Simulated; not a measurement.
In doubt: masses and optical values from hybrid runs of this build are listed as unsure, which bears on the screening that GW takes from such a start; one-shot GW on d or f shells is unsure, so the values of those runs are not to be relied on.

Rows from a G0W0 calculation on Cu2O (Cuprite) (G0W0 on HSE06, plane waves, PAW; 4×4×4 mesh, 612 empty bands, screening to 230 eV), in eV. Spin-orbit coupling is left out.

The database entry behind the starting cell differs from later determinations by our own check (0.1 to 0.3 % short, probably kX units), so it need not match the best structure at ambient conditions.

```csv
row,Σx,Σc,Vxc,Z
A,-6.33,-3.54,-9.83,0.81
B,-28.13,-2.09,-31.01,0.74
C,-40.33,5.45,-35.42,0.72
```

Q: Which rows are filled states and which are empty ones, and how can one tell?

Filled: C. Empty: A and B. The sign of Σc tells: for a filled state bare exchange, which holds its interaction with itself, lies below Vxc (Σx − Vxc is -4.9 eV or lower here) and screening gives part back as a positive Σc. For an empty state Σx lies above Vxc (+2.9 eV or more) and the Coulomb hole leaves Σc negative.

Run time: 62 s on 1 × NVIDIA H100 80GB HBM3 (shared by up to 6 runs) with 3 threads of AMD EPYC 7R13 (Zen 3), shared host (G0W0, HSE06, Cu2O, 6 atoms, k-mesh 4×4×4, cutoff 420 eV, 612 empty bands, screening cutoff 230 eV, contour deformation).

[Paths, hosts, dates, memory and timing lines, banners, echoed tables and standing remarks are left out of the program output.]

[Logs are printed without paths, hosts, clocks, repeated set-up lines and the standing remarks that a program may print on its own settings, such as how far it seeks lower states.]

[Runs of the session that timed out or met a known fault of the program may be left out.]

[Cells called generated may have been cut or substituted from an entry of the Crystallography Open Database or the Materials Project.]

[Hosts, paths, dates, database ids (printed as entryN), source tags and the programs' standing remarks are cut or masked in the printed files.]
